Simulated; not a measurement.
# The vacancy V_Cl (site 1) in K2SnCl6 (P2_1/c) at charge 0, part 2 of 2

Aim: the structure, spin and electronic states of V_Cl (site 1) in K2SnCl6 (P2_1/c) with charge 0. The model is a cell of 54 host atoms with 1 Cl taken out.

Plane-wave PAW DFT, PBEsol; relaxation and single points of a defect supercell.

So far: Set-up; Geometry, PBEsol.

**3. Single point**

Level of this step: plane-wave PAW DFT, PBEsol; single point of a neutral defect supercell on the structure relaxed with PBEsol.

The relaxed structure is kept and the sampling changed to a 2×2×2 shifted mesh. This run also reports how far each state near the gap is spread, and the spin density at the nuclei.

The sampling is now a 2×2×2 shifted mesh.

q0_M1.point/input.yaml reads:

```yaml
crystal:
  checkpoint: "../q0_M1.relax.run"
  host: checkpoint
basis:
  ecutwfc: 420
  xc_grid: 2
hamiltonian:
  xc: pbesol
kpoints:
  mp_grid: { grid: [2, 2, 2], shift: [0.5, 0.5, 0.5] }
magnetization:
  spin_polarized: true
  initial_magnetization: 1
  spin_locking: { lock_magnetization: hard }
scf:
  occupations: { method: fermi_dirac, width: 0.01 }
  max_iter: 100
output:
  forces: true
  eigenvalues: true
  charged_corrections:
    epsilon: 2.87
    static_epsilon: [[6.18, 0.0, -0.06], [0.0, 5.71, 0.0], [-0.06, 0.0, 6.23]]
    defect_position: [0.388953, 0.603574, 0.241929]
  eigenstates: { localisation: true }
  populations: true
  efg: {}
  band_densities: [{ bands: [v1, v1] }, { bands: [c1, c1] }]
  write_density: true
  write_potential: true
  volumetric_format: npy
  elf: true
checkpoint:
  read: "../q0_M1.relax.run"
  write: "../q0_M1.point.run"
  compress: false
  write_wavefunctions: false
  write_every: 100000
```

Started as:

```bash
$ dft run input.yaml --threads 4 --pin off --max-ram 7536MiB --backend cpu --events-out ev --progress --plain --runs-dir out
```

Numbers of over 12 decimals in the logs are rounded to 6 here.

Log:

```text
[...]
crystal.checkpoint: the structure is that of <dir>, a `relax` run, at its step 5: its result, under pbesol at a charge of 0 e; 53 atoms read, 0 with a starting moment; crystal.structure_sha256 for this input is
Sn: output.efg is read without spin–orbit coupling, which moves field gradients at and beside such atoms by some per cent and up to a factor of two; PAW files take it under magnetization.noncollinear and magnetization.spin_orbit
[...]
Crystal: 53 atoms, lattice volume = 1525.918 Å³
Basis set: ecut = 420 eV, 29843 PW (Γ), exchange–correlation on 216×144×162 points (8 copies of the dense FFT grid, shifted against one another)
Bands: 272, of which v1, the nominal top of the filled ones, is band 219 counted from 1 (218 counted from 0)
Symmetry: 1 space group operations
[...]
k-points: 4 of 8 (time reversal used)
[...]
Stability of the state it starts from, as read at its close in the collinear treatment: not read negative (Ritz values of 1 − χ₀K, real part plus size of imaginary part, from 1.0 to 1.3, by its mixing steps under no symmetry); [...]
Starting moments: Σ|m| = 1 μB on 53 of 53 sites; this step starts from the density that it was given
[...]
iter 1 solved again at ethr=1.03e-7 eV; its pass at ethr=3.10e-3 eV (dr2=4.51e-4 eV) is discarded
[...]
SCF iter   5: F=-91096.567644 eV  HF=-91096.567644 eV  |F-HF|=1.00e-8  |Δ(HF+E_count)|=   1.08e-7  Δρ=4.15e-7 (↑4.03e-7 ↓4.15e-7)  dr2=2.01e-8  dr2_m=4.64e-11  M=1.000 μB ∫|m|=1.093 μB  ethr=2.29e-11  ⟨swp⟩=18.4  Hψ=17042  notcnv=0
SCF 1 converged in 5 iterations: F = -91096.567644 eV  dr2 = 2.01e-8
[...]
SCF converged after 5 iterations
Magnetization: 1.0000 μB (219.0000 up, 218.0000 down)
Absolute magnetization: 1.0577 μB (∫|ρ↑−ρ↓|, with the PAW one-centre terms)
[...]
Per-site moments (μB) at R_I (Å): [(0.000380064, 1.306600), (-9.517809788633858e-5, 1.320486), (1.6557818230133433e-5, 1.300644), [... 50 left out ...]
Free energy (F): -91096.567644 eV
[...]
Internal energy: -91096.567644 eV  (E = F + TS)
E sigma→0 (E₀):  -91096.567644 eV
Fermi energy:    3.746344 (↑ 4.041691, ↓ 2.727892) eV
[...]
--- Forces (eV/Å), atoms counted from 1 ---
  atom   1  K      0.00045053    -0.00128045     0.00047000
  atom   2  K     -0.00257975    -0.00017875    -0.00178205
  [... 1 atom left out ...]
  atom   4  K     -0.00490721    -0.00135699     0.00467573
  [... 2 atoms left out ...]
  atom   7  K      0.00455205    -0.00217375     0.00337719
  [... 9 atoms left out ...]
  atom  17  Sn    -0.00210636     0.01010004     0.00119241
  [... 1 atom left out ...]
  atom  19  Cl     0.00600205     0.00131081    -0.00262113
  [... 2 atoms left out ...]
  atom  22  Cl    -0.00112693    -0.00049609    -0.00084123
  [... 6 atoms left out ...]
  atom  29  Cl     0.00209505     0.00256777     0.00006812
  [... 2 atoms left out ...]
  atom  32  Cl    -0.00197739    -0.00211359    -0.00176713
  [... 2 atoms left out ...]
  atom  35  Cl    -0.00076715    -0.00402394     0.00195742
  [... 5 atoms left out ...]
  atom  41  Cl     0.00013953     0.00065228    -0.00275419
  [... 4 atoms left out ...]
  atom  46  Cl    -0.00431894    -0.00393595     0.00102903
  [... 7 atoms left out ...]
  max |Σ_I F_I| component: 2.41e-5 eV/Å
--- PAW observables at the nuclei: V_zz in 10²¹ V/m², potentials from the cell's mean, atoms counted from 1 ---
  [... 6 lines on atoms farther from the defect left out ...]
  atom   4  K  V_zz =    +1.048306   η = 0.4738   by run symmetry: allowed
            electrostatic potential = -2063.003296 V   contact ρ = 34664.988272 e/Å³   contact ρ_s (e/Å³): all electrons -0.004296, valence -0.004277
  [... 4 lines on atoms farther from the defect left out ...]
  atom   7  K  V_zz =    +1.451925   η = 0.0705   by run symmetry: allowed
[...]
atom  17  Sn V_zz =    -0.591775   η = 0.0666   by run symmetry: allowed
[...]
atom  19  Cl V_zz =   +12.267125   η = 0.1896   by run symmetry: allowed
[...]
atom  22  Cl V_zz =   +12.179397   η = 0.2362   by run symmetry: allowed
[...]
atom  29  Cl V_zz =   +16.465749   η = 0.0987   by run symmetry: allowed
[...]
atom  32  Cl V_zz =   +16.389898   η = 0.0781   by run symmetry: allowed
[...]
atom  35  Cl V_zz =   +16.400877   η = 0.0670   by run symmetry: allowed
[...]
atom  41  Cl V_zz =   +12.356369   η = 0.1886   by run symmetry: allowed
[...]
atom  46  Cl V_zz =   +12.545827   η = 0.1439   by run symmetry: allowed
[...]
--- Band table (eV; the first three rows and the last of 8) ---
[...]
[... further k-points left out ...]
--- Löwdin populations: 53 sites ---
  site symbol       q [e]    m [muB]
     0      K      8.2447     0.0012
     1      K      8.2434     0.0020
  [... 1 atom left out ...]
     3      K      8.2370     0.0027
  [... 2 atoms left out ...]
     6      K      8.2327     0.0017
  [... 9 atoms left out ...]
    16     Sn     13.1687     0.4084
  [... 1 atom left out ...]
    18     Cl      7.4342     0.1275
  [... 2 atoms left out ...]
    21     Cl      7.4299     0.1304
  [... 6 atoms left out ...]
    28     Cl      7.4011     0.0006
  [... 2 atoms left out ...]
    31     Cl      7.3993     0.0003
  [... 2 atoms left out ...]
    34     Cl      7.3948     0.0005
  [... 5 atoms left out ...]
    40     Cl      7.4239     0.1353
  [... 4 atoms left out ...]
    45     Cl      7.4321     0.1279
  [... 7 atoms left out ...]
  spilling = 0.004163 (of n_electrons = 437.000000)
--- Band densities, each state counted as filled ---
  window                                       electrons  max residual (eV)  cut levels
  bands: [v1, v1]                    1.000000 + 1.000000             1.8e-4           0
  bands: [c1, c1]                    1.000000 + 1.000000             1.7e-4           0
```

The job ended after 3.3 min (4 threads of Arm Neoverse V2, shared host; peak memory 5.2 GiB; 13 min of CPU time).

Under PBEsol at a 2×2×2 shifted mesh the largest force component on this structure is 0.01 eV/Å.

From eigenstates.tsv, first k-point; energies on the run's zero. The participation number counts the atoms that a state is spread over, of 53; bands count from 0.

```csv
spin,band,energy (eV),occupation,participation,largest share on,share
down,212,1.355,1.00,27.5,Cl19,0.07
down,213,1.369,1.00,20.0,Cl48,0.11
down,214,1.387,1.00,23.1,Cl52,0.11
down,215,1.404,1.00,26.5,Cl50,0.08
down,216,1.416,1.00,29.4,Cl52,0.06
down,217,1.500,1.00,7.1,Cl22,0.21
down,218,3.970,0.00,5.3,Sn17,0.33
down,219,4.618,0.00,24.1,Sn15,0.10
down,220,4.754,0.00,19.9,Sn14,0.12
down,221,4.938,0.00,21.0,Sn14,0.12
down,222,4.960,0.00,23.3,Sn18,0.10
up,213,1.356,1.00,22.3,Cl28,0.10
up,214,1.373,1.00,26.5,Cl52,0.07
up,215,1.394,1.00,26.9,Cl52,0.07
up,216,1.407,1.00,17.8,Cl27,0.11
up,217,1.454,1.00,11.8,Cl22,0.15
up,218,3.530,1.00,5.0,Sn17,0.34
up,219,4.616,0.00,24.2,Sn15,0.10
up,220,4.742,0.00,19.4,Sn14,0.12
up,221,4.937,0.00,20.9,Sn14,0.12
up,222,4.959,0.00,23.3,Sn18,0.10
up,223,4.969,0.00,20.9,Sn15,0.12
```

Under PBEsol at the first k-point of a 2×2×2 shifted mesh, the highest filled state is spin up, spread over 5 of 53 atoms, and the lowest empty one, 0.44 eV above it, is spin down, spread over 5 of 53 atoms.

Löwdin populations of the atoms near the centre, and their excess over far atoms of the same element, which can also hold differences between inequivalent host sites (the log counts sites from 0):

```csv
atom,distance from the centre (Å),electrons,excess
Sn17,2.44,13.169,0.290
K4,3.33,8.237,-0.008
K7,3.41,8.233,-0.012
Cl41,3.42,7.424,0.038
Cl46,3.42,7.432,0.047
Cl22,3.44,7.430,0.045
Cl19,3.48,7.434,0.049
Cl29,3.69,7.401,0.016
```

The largest moments in the atoms' spheres: Sn17 0.18, Cl41 0.12, Cl22 0.11, Cl19 0.11, Cl46 0.11, Cl37 0.02 μB.

Contact couplings A = (2/3) μ0 ge μB gN μN ρs / (2S h), for each element's most abundant magnetic isotope:

```csv
atom,isotope,distance from the centre (Å),contact spin density (e/Å³),A (MHz)
Sn17,119Sn,2.44,63.3,-15718.7
Sn14,119Sn,5.42,0.242,-60.1
Sn13,119Sn,5.34,0.239,-59.5
Sn18,119Sn,7.53,0.189,-47.0
Sn16,119Sn,7.06,0.173,-43.0
Cl19,35Cl,3.48,0.536,34.8
Cl22,35Cl,3.44,0.515,33.5
Cl41,35Cl,3.42,0.514,33.4
Cl46,35Cl,3.42,0.508,33.0
Sn15,119Sn,6.04,0.123,-30.6
```

Spin density in the ab plane at fractional z = 0.242, through the centre, with atoms of K and Cl within 0.45 Å of it.

Ten even steps from '0' (-0.16 × 1e-3 e/Å³) to '9' (4.11 × 1e-3 e/Å³), each cell a mean:
```
00000000000000000011000000000000000000000000
00000000000000000000000000000000000000000000
00000000000000000000000000000000000000000000
00000000000000000000000000000000000000000000
00000000000000000000000000000000010000000000
00000000000000000011000000000000120000000000
00000000000000011222110000000000210000000000
00000000000000123454310000000000100000000000
00000000000001246886420000000000000000000000
00000000000001358997420000000000000000000000
00000000000001358985310000000000000000000000
00000000000001245542100000000000000000000000
00000000000001123210000000000000000000000000
00000000000000111000000000000000000000000000
00000000000000000000000000000000000000000000
00000000000000000000000000000000000000000000
00000000000000000000000000000000000000000000
00000000000000000000000000000000000000000000
00000000000000000000000000000000000000000000
00000000000000000000000000000000000000000000
00000000000000000012210000000000000000000000
00000000000000000133210000000000000000000000
00000000000000000110000000000000000000000000
00000000000000000001000000000000000000000000
```
Columns run along a (15.9 Å), rows up along b (10.1 Å). Atoms in or near the plane, at fractional coordinates: K at (0.27, 0.28), K at (0.62, 0.96), K at (0.94, 0.62), K at (0.26, 0.81), K at (0.60, 0.47), K at (0.93, 0.13), Cl at (0.06, 0.94), Cl at (0.73, 0.28), Cl at (0.10, 0.39), Cl at (0.44, 0.05), Cl at (0.78, 0.72).

ELF in the ab plane at fractional z = 0.242, through the centre, with atoms of K and Cl within 0.45 Å of it. It is the smooth field of the valence electrons, not physical close to the nuclei.

Values, 13 rows by 16 columns, each cell a mean:
```
0.76 0.74 0.46 0.04 0.19 0.24 0.81 0.66 0.28 0.80 0.79 0.09 0.01 0.01 0.02 0.42
0.85 0.80 0.20 0.54 0.83 0.26 0.21 0.11 0.21 0.70 0.38 0.10 0.46 0.44 0.04 0.52
0.48 0.28 0.08 0.80 0.78 0.30 0.00 0.00 0.01 0.04 0.03 0.59 0.86 0.79 0.09 0.14
0.12 0.02 0.04 0.64 0.61 0.06 0.01 0.01 0.02 0.02 0.10 0.82 0.69 0.71 0.24 0.56
0.31 0.01 0.01 0.06 0.05 0.02 0.10 0.02 0.02 0.02 0.08 0.75 0.84 0.33 0.71 0.81
0.12 0.13 0.23 0.05 0.00 0.04 0.13 0.02 0.04 0.48 0.43 0.20 0.32 0.13 0.81 0.77
0.24 0.78 0.80 0.24 0.00 0.01 0.02 0.01 0.32 0.79 0.76 0.05 0.05 0.03 0.28 0.16
0.62 0.73 0.85 0.22 0.28 0.13 0.02 0.03 0.38 0.83 0.48 0.40 0.61 0.13 0.01 0.02
0.70 0.83 0.68 0.37 0.83 0.47 0.02 0.03 0.10 0.34 0.33 0.83 0.85 0.28 0.01 0.03
0.29 0.65 0.22 0.70 0.77 0.42 0.02 0.04 0.02 0.04 0.69 0.67 0.81 0.22 0.16 0.28
0.14 0.05 0.02 0.53 0.59 0.09 0.39 0.66 0.34 0.03 0.57 0.83 0.55 0.10 0.75 0.82
0.15 0.35 0.11 0.02 0.02 0.25 0.83 0.84 0.52 0.08 0.15 0.18 0.05 0.22 0.82 0.75
0.66 0.85 0.41 0.01 0.01 0.45 0.80 0.80 0.32 0.68 0.78 0.10 0.01 0.10 0.61 0.27
```
Columns run along a (15.9 Å), rows up along b (10.1 Å). Atoms in or near the plane, at fractional coordinates: K at (0.27, 0.28), K at (0.62, 0.96), K at (0.94, 0.62), K at (0.26, 0.81), K at (0.60, 0.47), K at (0.93, 0.13), Cl at (0.06, 0.94), Cl at (0.73, 0.28), Cl at (0.10, 0.39), Cl at (0.44, 0.05), Cl at (0.78, 0.72).

Electrostatic potential energy in the ab plane at fractional z = 0.242, through the centre, with atoms of K and Cl within 0.45 Å of it. With pseudopotentials it is smooth inside the atoms' cores, unlike the true potential.

Ten even steps from '0' (-45 eV) to '9' (8 eV), each cell a mean:
```
72002899999999999867999973001589999999999999
50003899999888999999999973013799999999999999
62137999986446899999999986557999999999999999
87789999862004799999999998889999999999999999
99999999840004899999999999999999964589999999
99999999852147999999999999999999510169999999
89999999876789999999999999999998300169998778
89999999999999999999999999999998412689985224
79999999999999999999999999999999878999851003
89999999999999999999999999989999999999841015
99999999999999999999999998656899999999864358
99999999999999999999999974113799999999988889
99986579999999999999999851003799999999999999
99730048999999999999999851025899999999999999
99500048999888899999999875568999989999999999
99621379997434789999999998899986347999999999
99877899973002689999999999999951004899999999
99999999861002799999999999999830016999999889
99999999873236899999999999999852258999987668
89999999987788999999999999999987899999852126
89999999999999999976689999999999999999720016
99999999999999999620159999999999999999720147
99999999999999998300169998766899999999865689
98546899999999998411489986312689999999988999
```
Columns run along a (15.9 Å; values clipped at the 3rd and 97th percentile), rows up along b (10.1 Å). Atoms in or near the plane, at fractional coordinates: K at (0.27, 0.28), K at (0.62, 0.96), K at (0.94, 0.62), K at (0.26, 0.81), K at (0.60, 0.47), K at (0.93, 0.13), Cl at (0.06, 0.94), Cl at (0.73, 0.28), Cl at (0.10, 0.39), Cl at (0.44, 0.05), Cl at (0.78, 0.72).

**4. What came out**

| Quantity | Value |
| --- | --- |
| charge | 0 |
| total moment | 1.00 μB, locked in the input |
| energy gained in the first finished relaxation of this state as set up | 0.55 eV, from the randomly displaced start |
| largest displacement from the ideal sites | 0.20 Å |
| atoms nearest to the centre | Sn 2.44, K 3.33, K 3.41, Cl 3.42, Cl 3.42, Cl 3.44, Cl 3.48 Å |
| highest filled state at the first k-point | spin up, spread over 5 of 53 atoms |
| lowest empty state at the first k-point | 0.44 eV above it, spin down, spread over 5 of 53 atoms |
| largest moment in an atom's sphere | 0.18 μB on Sn17 |
| largest contact hyperfine coupling | -15719 MHz (119Sn, Sn17) |

In words: At charge 0 the cell relaxes by 0.55 eV from its start (a figure that depends in part on that start) in its first finished relaxation; after the last one (PBEsol) atoms stand up to 0.20 Å from the ideal sites; at the first k-point the highest filled state is spread over 5 of 53 atoms and the lowest empty one lies 0.44 eV above it. The energy fell by 0.551 eV from the randomly displaced start; against the sites as typed, K7 ends farthest off, by 0.20 Å, once the mean shift is taken out. What this leaves open: PBEsol makes the gap too small and tends to spread out bound carriers; spin–orbit coupling, which can matter with heavy atoms, is left out.

[Logs are printed without paths, hosts, clocks, repeated set-up lines and the standing remarks that a program may print on its own settings, such as how far it seeks lower states.]

[Hosts, paths, dates, database ids (printed as entryN), source tags and the programs' standing remarks are cut or masked in the printed files.]

[A defect's name tells the site on which it was built; relaxed atoms can leave that site.]

[For some hosts the program warned that the k-mesh of the response run may be too coarse for force constants and the static dielectric constant; such warnings are not shown here.]
